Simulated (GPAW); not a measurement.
# Al K-edge XANES of Al on a Ti site in TiS

Aim: near-edge spectra at the defect, next to it and farther off in Al on a Ti site in TiS.

Program: GPAW 26.7.0. Level of theory: X-ray absorption from dipole matrix elements to empty bands, plane-wave PAW PBE. Results are calculated unless marked as measured.

Report form: the programs' logs are mostly left out.

## 1. Starting point

The cell holds 16 atoms: 1 Al, 7 Ti and 8 S. Its edges and angles: a = 6.434 Å, b = 6.534 Å, c = 6.534 Å, α = 60.0°, β = 90.0°, γ = 90.0°. It derives from TiS. Al on a Ti site, neutral, in a 16-site supercell of TiS.

Structure file:

```xyz
16
Lattice="0.0000 0.0000 -6.4341 -3.2672 -5.6589 0.0000 -6.5343 0.0000 0.0000" Properties=species:S:1:pos:R:3 pbc="T T T"
Al   -8.1872   -4.7371   -0.0126
Ti   -4.9008   -4.7158    0.0000
Ti   -8.1679   -4.7158   -3.2171
Ti   -6.5343   -1.8863    0.0000
Ti   -4.9008   -4.7158   -3.2171
Ti   -3.2672   -1.8863    0.0000
Ti   -6.5343   -1.8863   -3.2171
Ti   -3.2672   -1.8863   -3.2171
S    -3.2723   -5.6221   -4.8154
S    -3.2970   -0.0147   -4.8281
S    -0.0219   -0.0313   -1.5608
S    -8.1602   -2.8425   -4.8476
S    -3.2377   -0.0221   -1.6266
S    -4.9008   -2.8295   -4.8256
S    -1.6434   -2.8037   -1.5732
S    -4.9008   -2.8295   -1.6085
```

## 2. Relaxation

Bond lengths around the absorber set the edge shape, so the atoms are relaxed before any spectrum.

Input file relax.py:

```python
import numpy as np
from ase import Atoms
from ase.parallel import parprint, paropen
from gpaw import GPAW, PW, FermiDirac, Mixer, MixerDif, setup_paths
from ase.optimize import BFGS

atoms = Atoms('AlTi7S8',
    cell=[[0, 0, -6.43412422],
     [-3.26717078, -5.65890579, 0],
     [-6.53434156, 0, 0]],
    scaled_positions=[[0.0019648, 0.8371017, 0.8344002],
     [0, 0.8333333, 0.3333333],
     [0.5, 0.8333333, 0.8333333],
     [0, 0.3333333, 0.8333333],
     [0.5, 0.8333333, 0.3333333],
     [0, 0.3333333, 0.3333333],
     [0.5, 0.3333333, 0.8333333],
     [0.5, 0.3333333, 0.3333333],
     [0.7484148, 0.9934926, 0.0040427],
     [0.750387, 0.0025903, 0.503263],
     [0.2425806, 0.0055242, 0.0005888],
     [0.7534246, 0.5023133, 0.9976627],
     [0.2528023, 0.0038999, 0.4935328],
     [0.75, 0.5, 0.5],
     [0.2445091, 0.4954571, 0.0037695],
     [0.25, 0.5, 0.5]],
    magmoms=[0.5, 0.0, 0.0, 0.0, 0.0, 0.0, 0.0, 0.0, 0.0, 0.0, 0.0, 0.0, 0.0, 0.0, 0.0, 0.0],
    pbc=True)
atoms.calc = GPAW(legacy_gpaw=True, mode=PW(400), xc='PBE', setups={},
    kpts={'size': (3, 3, 3), 'gamma': True}, occupations=FermiDirac(0.08),
    charge=0, mixer=MixerDif(0.05, 8, 50), maxiter=150,
    convergence={'density': 0.0001}, txt='relax.txt')
steps = []
opt = BFGS(atoms, logfile='-')
opt.attach(lambda: steps.append([atoms.get_potential_energy(), float(np.linalg.norm(atoms.get_forces(), axis=1).max())]))
done = opt.run(fmax=0.06, steps=35)
out = dict(done=bool(done), steps=steps, frac=atoms.get_scaled_positions().tolist())
import json
with paropen('out.json', 'w') as f:
    json.dump(out, f)
```

Started as:

```
> OMP_NUM_THREADS=1 mpirun -n 4 gpaw python relax.py
```

It took 6.8 min on 4 MPI ranks of Arm Neoverse V2, shared host; peak memory 0.51 GiB; 27 min of CPU time.

In 4 steps the energy fell by 123 meV (energies extrapolated to zero smearing) and the largest force to 0.056 eV/Å. Atom 11 (S; the text counts from 1, the script from 0) is among those that moved most, by 0.07 Å.

## 3. The field without a hole

A plain self-consistent run shows whether there is a gap and which moments survive; both decide the set-up of the core-hole run.

Input file scf.py:

```python
import numpy as np
from ase import Atoms
from ase.parallel import parprint, paropen
from gpaw import GPAW, PW, FermiDirac, Mixer, MixerDif, setup_paths
from gpaw.test import gen
setup_paths.insert(0, '.')
gen('Al', name='nch1s', xcname='PBE', corehole=(1, 0, 0), write_xml=True)
from gpaw.mpi import world
world.barrier()

atoms = Atoms('AlTi7S8',
    cell=[[0, 0, -6.43412422],
     [-3.26717078, -5.65890579, 0],
     [-6.53434156, 0, 0]],
    scaled_positions=[[0.0014924, 0.8359321, 0.8332614],
     [0.9992866, 0.8324156, 0.3347561],
     [0.499452, 0.8334858, 0.8336979],
     [0.9990916, 0.3338968, 0.8322816],
     [0.4996369, 0.8361998, 0.3324933],
     [0.9995119, 0.334175, 0.334194],
     [0.4995219, 0.3321082, 0.8366129],
     [0.4999122, 0.332692, 0.3313364],
     [0.7454482, 0.9997943, 0.000735],
     [0.7461088, 0.000013, 0.5010048],
     [0.2528768, 0.0004832, 0.0005587],
     [0.7462756, 0.5009451, 0.9996939],
     [0.2536867, 0.0007816, 0.4995616],
     [0.7503577, 0.5001597, 0.5002917],
     [0.2527023, 0.5003546, 0.9998772],
     [0.2486723, 0.500273, 0.5002535]],
    magmoms=[0.5, 0.0, 0.0, 0.0, 0.0, 0.0, 0.0, 0.0, 0.0, 0.0, 0.0, 0.0, 0.0, 0.0, 0.0, 0.0],
    pbc=True)
atoms.calc = calc = GPAW(legacy_gpaw=True, mode=PW(400), xc='PBE', setups={0: 'nch1s'},
    kpts={'size': (2, 3, 3), 'gamma': True}, occupations=FermiDirac(0.05),
    charge=0, mixer=MixerDif(0.05, 8, 50), maxiter=150,
    convergence={'density': 0.0001}, txt='scf.txt')
energy = atoms.get_potential_energy() + calc.get_reference_energy()
ef = calc.get_fermi_level()
out = dict(energy=energy, fermi=ef, forces=atoms.get_forces().tolist(), magmoms=atoms.get_magnetic_moments().tolist())
parprint(f'all-electron energy {energy:.4f} eV, Fermi level {ef:.4f} eV')
ev = np.array([[calc.get_eigenvalues(k, s) for k in range(len(calc.get_ibz_k_points()))] for s in range(calc.get_number_of_spins())])
out['homo'], out['lumo'], out['counts'] = ev[ev < ef].max(), ev[ev > ef].min(), sorted(set((ev < ef).sum((0, 2)).tolist()))
out['filled'] = (ev[:, 0] < ef).sum(1).tolist()
import json
with paropen('out.json', 'w') as f:
    json.dump(out, f)
```

Started as:

```
> OMP_NUM_THREADS=1 mpirun -n 4 gpaw python scf.py
```

It took 88 s on 4 MPI ranks; peak memory 0.36 GiB.

The mesh shows no gap, so the system is treated as a metal and the core electron is put at the Fermi level (neutral cell).

## 4. Cell without a hole, the energy reference

The photon energy needs a difference of total energies, so the cell and mesh of the coming hole run are first run without a hole.

scf.py, as its differences from that of step 3:

```diff
@@ -33,3 +33,3 @@
 atoms.calc = calc = GPAW(legacy_gpaw=True, mode=PW(400), xc='PBE', setups={0: 'nch1s'},
-    kpts={'size': (2, 3, 3), 'gamma': True}, occupations=FermiDirac(0.05),
+    kpts={'size': (2, 3, 3), 'gamma': True}, occupations=FermiDirac(0.1),
     charge=0, mixer=MixerDif(0.05, 8, 50), maxiter=150,
```

Elapsed: 94 s, on 4 MPI ranks; peak memory 0.36 GiB.

Reference energy: -256136.090 eV with the cores included.

## 5. Spectrum with XCH, Al atom 1

The holes are 6.4 Å apart. In GPAW the data set carries the hole's charge, so charge=0 means a charged cell and charge=-1 a neutral one. The excited electron is kept in the cell, where it fills the lowest empty states and screens the hole. After the field has converged, empty bands are computed with the density fixed and the dipole matrix elements are summed.

The absorber has 1 S at 2.48 Å, 4 S at 2.49 Å and 1 S at 2.51 Å (trigonal prismatic; the defect atom itself).

Input file xas.py:

```python
import numpy as np
from ase import Atoms
from ase.parallel import parprint, paropen
from gpaw import GPAW, PW, FermiDirac, Mixer, MixerDif, setup_paths
from gpaw.test import gen
setup_paths.insert(0, '.')
gen('Al', name='fch1s', xcname='PBE', corehole=(1, 0, 1), write_xml=True)
from gpaw.mpi import world
world.barrier()

atoms = Atoms('AlTi7S8',
    cell=[[0, 0, -6.43412422],
     [-3.26717078, -5.65890579, 0],
     [-6.53434156, 0, 0]],
    scaled_positions=[[0.0014924, 0.8359321, 0.8332614],
     [0.9992866, 0.8324156, 0.3347561],
     [0.499452, 0.8334858, 0.8336979],
     [0.9990916, 0.3338968, 0.8322816],
     [0.4996369, 0.8361998, 0.3324933],
     [0.9995119, 0.334175, 0.334194],
     [0.4995219, 0.3321082, 0.8366129],
     [0.4999122, 0.332692, 0.3313364],
     [0.7454482, 0.9997943, 0.000735],
     [0.7461088, 0.000013, 0.5010048],
     [0.2528768, 0.0004832, 0.0005587],
     [0.7462756, 0.5009451, 0.9996939],
     [0.2536867, 0.0007816, 0.4995616],
     [0.7503577, 0.5001597, 0.5002917],
     [0.2527023, 0.5003546, 0.9998772],
     [0.2486723, 0.500273, 0.5002535]],
    magmoms=[0.5, 0.0, 0.0, 0.0, 0.0, 0.0, 0.0, 0.0, 0.0, 0.0, 0.0, 0.0, 0.0, 0.0, 0.0, 0.0],
    pbc=True)
atoms.calc = calc = GPAW(legacy_gpaw=True, mode=PW(400), xc='PBE', setups={0: 'fch1s'},
    kpts={'size': (2, 3, 3), 'gamma': True}, occupations=FermiDirac(0.1),
    charge=-1, mixer=MixerDif(0.05, 8, 50), maxiter=150,
    convergence={'density': 0.0001}, txt='scf.txt')
energy = atoms.get_potential_energy() + calc.get_reference_energy()
ef = calc.get_fermi_level()
out = dict(energy=energy, fermi=ef, forces=atoms.get_forces().tolist(), magmoms=atoms.get_magnetic_moments().tolist())
parprint(f'all-electron energy {energy:.4f} eV, Fermi level {ef:.4f} eV')
ev = np.array([[calc.get_eigenvalues(k, s) for k in range(len(calc.get_ibz_k_points()))] for s in range(calc.get_number_of_spins())])
out['homo'], out['lumo'], out['counts'] = ev[ev < ef].max(), ev[ev > ef].min(), sorted(set((ev < ef).sum((0, 2)).tolist()))
out['filled'] = (ev[:, 0] < ef).sum(1).tolist()

from ase.units import Ha
from gpaw.xas import dipole_matrix_elements
nb = int(calc.get_number_of_electrons() / 2) + 148
top, nb = nb, nb + 8 + nb // 12
nscf = calc.fixed_density(kpts={'size': (3, 3, 3), 'gamma': True}, nbands=nb,
    convergence={'bands': top, 'eigenstates': 1e-5}, maxiter=60, txt='nscf.txt')
cell = atoms.cell.array
ops = [cell.T @ U.T @ np.linalg.inv(cell.T) for U in nscf.wfs.kd.symmetry.op_scc]
E = np.arange(-6, 28, 0.1)
fwhm = np.interp(E, [4, 25], [0.9, 3.5])
Y, X, zero, highest = 0, 0, 1e9, 1e9
for spin in range(nscf.get_number_of_spins()):
    wfs = nscf.wfs
    A = dipole_matrix_elements(wfs.setups[0])
    eps = np.zeros((wfs.kd.nibzkpts, nb))
    d = np.zeros((3, A.shape[1], wfs.kd.nibzkpts, nb), complex)
    for kpt in wfs.kpt_u:
        if kpt.s == spin and 0 in kpt.P_ani:
            eps[kpt.k] = kpt.eps_n * Ha
            d[:, :, kpt.k] = (kpt.weight * wfs.nspins / 2) ** 0.5 * np.inner(A, kpt.P_ani[0])
    world.sum(eps)
    world.sum(d)
    T = np.einsum('amkn,bmkn->abkn', d, d.conj()).real
    T = sum(np.einsum('ai,ijkn,bj->abkn', R, T, R) for R in ops) / len(ops)
    empty = eps > ef
    zero, highest = min(zero, eps[empty].min()), min(highest, eps[:, top - 1].min())
    lines = [(eps, T, empty)] if spin == 0 else lines + [(eps, T, empty)]
for eps, T, empty in lines:
    f = np.einsum('aakn->akn', T).reshape(3, -1)
    x = eps.ravel() - zero
    w = np.interp(x, E, fwhm) / 2.35482
    g = np.exp(-0.5 * ((E[:, None] - x) / w) ** 2) / (w * (2 * np.pi) ** 0.5)
    Y = Y + (f * empty.ravel()) @ g.T
    X = X + (f * ~empty.ravel()) @ g.T
out.update(E=E.round(2).tolist(), xas=Y.tolist(), xes=X.tolist(), zero=zero, valid=highest - zero, nk=len(eps), nb=nb)
for i in range(0, len(E), 10):
    parprint(f'{E[i]:7.2f}', *(f'{v:10.3e}' for v in Y[:, i]))
import json
with paropen('out.json', 'w') as f:
    json.dump(out, f)
```

Started as:

```
> OMP_NUM_THREADS=1 mpirun -n 4 gpaw python xas.py
```

The job ended after 6.3 min (4 MPI ranks; peak memory 0.7 GiB; 25 min of CPU time).

The Al K spectrum, Al atom 1, excited-electron core hole (neutral cell) (energy from the lowest empty level; intensity scaled to a mean of 1 over the first 20 eV):

```csv
E (eV),isotropic,ε ∥ x,ε ∥ y,ε ∥ z
-2.00,0.00,0.00,0.00,0.00
-1.25,0.00,0.00,0.00,0.00
-0.50,0.01,0.01,0.01,0.01
0.25,0.16,0.21,0.21,0.07
1.00,0.77,0.73,0.72,0.85
1.75,1.49,1.44,1.42,1.60
2.50,1.34,1.33,1.34,1.35
3.25,2.13,2.51,2.56,1.32
4.00,3.71,3.58,3.55,4.00
4.75,2.21,1.46,1.41,3.77
5.50,0.91,0.91,0.90,0.93
6.25,0.62,0.64,0.63,0.59
7.00,0.58,0.67,0.67,0.41
7.75,0.75,0.81,0.82,0.61
8.50,0.72,0.69,0.70,0.77
9.25,0.51,0.54,0.54,0.47
10.00,0.53,0.59,0.59,0.41
10.75,0.57,0.62,0.62,0.47
11.50,0.50,0.53,0.53,0.42
12.25,0.52,0.55,0.55,0.45
13.00,0.71,0.72,0.73,0.67
13.75,0.96,0.94,0.95,0.97
14.50,1.18,1.15,1.15,1.25
15.25,1.25,1.20,1.19,1.35
16.00,1.08,1.04,1.03,1.17
16.75,0.86,0.84,0.84,0.89
17.50,0.73,0.71,0.70,0.77
18.25,0.68,0.64,0.63,0.78
19.00,0.65,0.58,0.57,0.79
19.75,0.60,0.55,0.54,0.71
20.50,0.57,0.56,0.55,0.60
21.25,0.59,0.61,0.61,0.54
22.00,0.62,0.67,0.66,0.54
22.75,0.65,0.69,0.69,0.56
23.50,0.65,0.70,0.69,0.56
24.25,0.65,0.70,0.70,0.53
25.00,0.65,0.72,0.72,0.51
25.75,0.65,0.73,0.73,0.50
26.50,0.65,0.71,0.71,0.52
```

Main maxima below 24 eV (height): 1.9 eV (1.52), 4.1 eV (3.80), 8.1 eV (0.79), 10.6 eV (0.58) and 15.1 eV (1.25). A K edge sees empty p states on the absorber.

The total-energy difference is 1558.06 eV. The tabulated edge of the element is 1559 eV. The functional leaves an error of a few eV in such absolute values.

## 6. Reference energy of the cell

The absorbing element, whose data set is made anew, changes for the next run, so it gets a reference energy of its own.

scf.py, as its differences from that of step 4:

```diff
@@ -6,3 +6,3 @@
 setup_paths.insert(0, '.')
-gen('Al', name='nch1s', xcname='PBE', corehole=(1, 0, 0), write_xml=True)
+gen('S', name='nch1s', xcname='PBE', corehole=(1, 0, 0), write_xml=True)
 from gpaw.mpi import world
@@ -32,3 +32,3 @@
     pbc=True)
-atoms.calc = calc = GPAW(legacy_gpaw=True, mode=PW(400), xc='PBE', setups={0: 'nch1s'},
+atoms.calc = calc = GPAW(legacy_gpaw=True, mode=PW(400), xc='PBE', setups={8: 'nch1s'},
     kpts={'size': (2, 3, 3), 'gamma': True}, occupations=FermiDirac(0.1),
```

Started as:

```
> OMP_NUM_THREADS=1 mpirun -n 4 gpaw python scf.py
```

It took 94 s on 4 MPI ranks; peak memory 0.36 GiB.

Reference energy: -256136.090 eV with the cores included.

## 7. Spectrum with XCH, S atom 9

The holes are 6.4 Å apart. The excited electron is kept in the cell, where it fills the lowest empty states and screens the hole. After the field has converged, empty bands are computed with the density fixed and the dipole matrix elements are summed.

The absorber has 3 Ti at 2.45 Å, 1 Al at 2.50 Å and 2 Ti at 2.50 Å (trigonal prismatic; 2.5 Å from the defect atom).

xas.py, as its differences from that of step 5:

```diff
@@ -6,3 +6,3 @@
 setup_paths.insert(0, '.')
-gen('Al', name='fch1s', xcname='PBE', corehole=(1, 0, 1), write_xml=True)
+gen('S', name='fch1s', xcname='PBE', corehole=(1, 0, 1), write_xml=True)
 from gpaw.mpi import world
@@ -32,3 +32,3 @@
     pbc=True)
-atoms.calc = calc = GPAW(legacy_gpaw=True, mode=PW(400), xc='PBE', setups={0: 'fch1s'},
+atoms.calc = calc = GPAW(legacy_gpaw=True, mode=PW(400), xc='PBE', setups={8: 'fch1s'},
     kpts={'size': (2, 3, 3), 'gamma': True}, occupations=FermiDirac(0.1),
@@ -57,3 +57,3 @@
     wfs = nscf.wfs
-    A = dipole_matrix_elements(wfs.setups[0])
+    A = dipole_matrix_elements(wfs.setups[8])
     eps = np.zeros((wfs.kd.nibzkpts, nb))
@@ -61,5 +61,5 @@
     for kpt in wfs.kpt_u:
-        if kpt.s == spin and 0 in kpt.P_ani:
+        if kpt.s == spin and 8 in kpt.P_ani:
             eps[kpt.k] = kpt.eps_n * Ha
-            d[:, :, kpt.k] = (kpt.weight * wfs.nspins / 2) ** 0.5 * np.inner(A, kpt.P_ani[0])
+            d[:, :, kpt.k] = (kpt.weight * wfs.nspins / 2) ** 0.5 * np.inner(A, kpt.P_ani[8])
     world.sum(eps)
```

Started as:

```
> OMP_NUM_THREADS=1 mpirun -n 4 gpaw python xas.py
```

The job ended after 5.9 min (4 MPI ranks; peak memory 0.71 GiB; 24 min of CPU time).

The S K spectrum, S atom 9, excited-electron core hole (neutral cell) (energy from the lowest empty level; intensity scaled to a mean of 1 over the first 20 eV):

```csv
E (eV),isotropic,ε ∥ x,ε ∥ y,ε ∥ z
-2.0,0.00,0.00,0.00,0.00
-1.5,0.00,0.00,0.00,0.00
-1.0,0.00,0.00,0.00,0.00
-0.5,0.02,0.03,0.02,0.02
0.0,0.19,0.22,0.20,0.16
0.5,0.67,0.70,0.69,0.62
1.0,1.29,1.32,1.35,1.19
1.5,1.78,1.97,1.94,1.42
2.0,1.75,1.81,1.91,1.52
2.5,1.44,1.25,1.37,1.71
3.0,1.21,0.98,1.04,1.61
3.5,0.88,0.76,0.80,1.08
4.0,0.60,0.51,0.59,0.70
4.5,0.69,0.64,0.62,0.81
5.0,0.89,0.84,0.68,1.16
5.5,1.08,0.99,0.83,1.43
6.0,1.23,1.18,1.03,1.49
6.5,1.25,1.21,1.16,1.38
7.0,1.05,0.99,1.00,1.15
7.5,0.84,0.83,0.78,0.93
8.0,0.85,0.88,0.81,0.86
8.5,1.01,1.10,1.06,0.88
9.0,1.19,1.33,1.33,0.92
9.5,1.32,1.42,1.44,1.09
10.0,1.39,1.37,1.42,1.38
10.5,1.36,1.24,1.32,1.52
11.0,1.19,1.05,1.14,1.38
11.5,0.94,0.84,0.89,1.09
12.0,0.72,0.66,0.66,0.83
12.5,0.59,0.56,0.53,0.67
13.0,0.55,0.55,0.50,0.59
13.5,0.56,0.58,0.55,0.55
14.0,0.62,0.65,0.66,0.55
14.5,0.71,0.74,0.79,0.61
15.0,0.81,0.83,0.88,0.72
15.5,0.90,0.92,0.95,0.83
16.0,0.99,1.02,1.02,0.93
16.5,1.06,1.10,1.09,1.00
17.0,1.11,1.14,1.14,1.04
17.5,1.11,1.13,1.13,1.06
18.0,1.05,1.07,1.05,1.05
18.5,0.98,0.98,0.94,1.00
19.0,0.89,0.90,0.85,0.93
19.5,0.83,0.85,0.79,0.85
20.0,0.80,0.84,0.78,0.77
20.5,0.79,0.85,0.80,0.73
21.0,0.81,0.87,0.83,0.73
21.5,0.84,0.88,0.87,0.76
22.0,0.86,0.88,0.89,0.79
22.5,0.86,0.86,0.89,0.82
23.0,0.84,0.82,0.87,0.83
23.5,0.80,0.77,0.82,0.81
24.0,0.76,0.72,0.77,0.78
24.5,0.72,0.68,0.72,0.75
25.0,0.70,0.66,0.70,0.73
25.5,0.69,0.66,0.70,0.71
26.0,0.70,0.67,0.72,0.72
26.5,0.73,0.70,0.76,0.73
```

Main maxima below 24 eV (height): 1.7 eV (1.83), 6.3 eV (1.27), 10.1 eV (1.39), 17.2 eV (1.11) and 22.3 eV (0.86). A K edge sees empty p states; the first features are S p mixed into the empty d states of the Ti neighbours, and the broad ones above probably into the cations' higher empty bands.

The total-energy difference is 2466.78 eV. The functional leaves an error of a few eV in such absolute values.

(Continued in part 2 of 2.)

[Logs are printed without paths, hosts, clocks, repeated set-up lines and the standing remarks that a program may print on its own settings, such as how far it seeks lower states.]

[Hosts, paths, dates, database ids (printed as entryN), source tags and the programs' standing remarks are cut or masked in the printed files.]

[Lists of maxima count a maximum above −3 eV only where it reaches 4 % of the highest in the window and stands out from its surroundings by 2 % of it (1.5 % where it reaches 55 %); shoulders and weaker maxima are passed over, and of the rest the first, up to two pre-edge ones and the few strongest are named.]
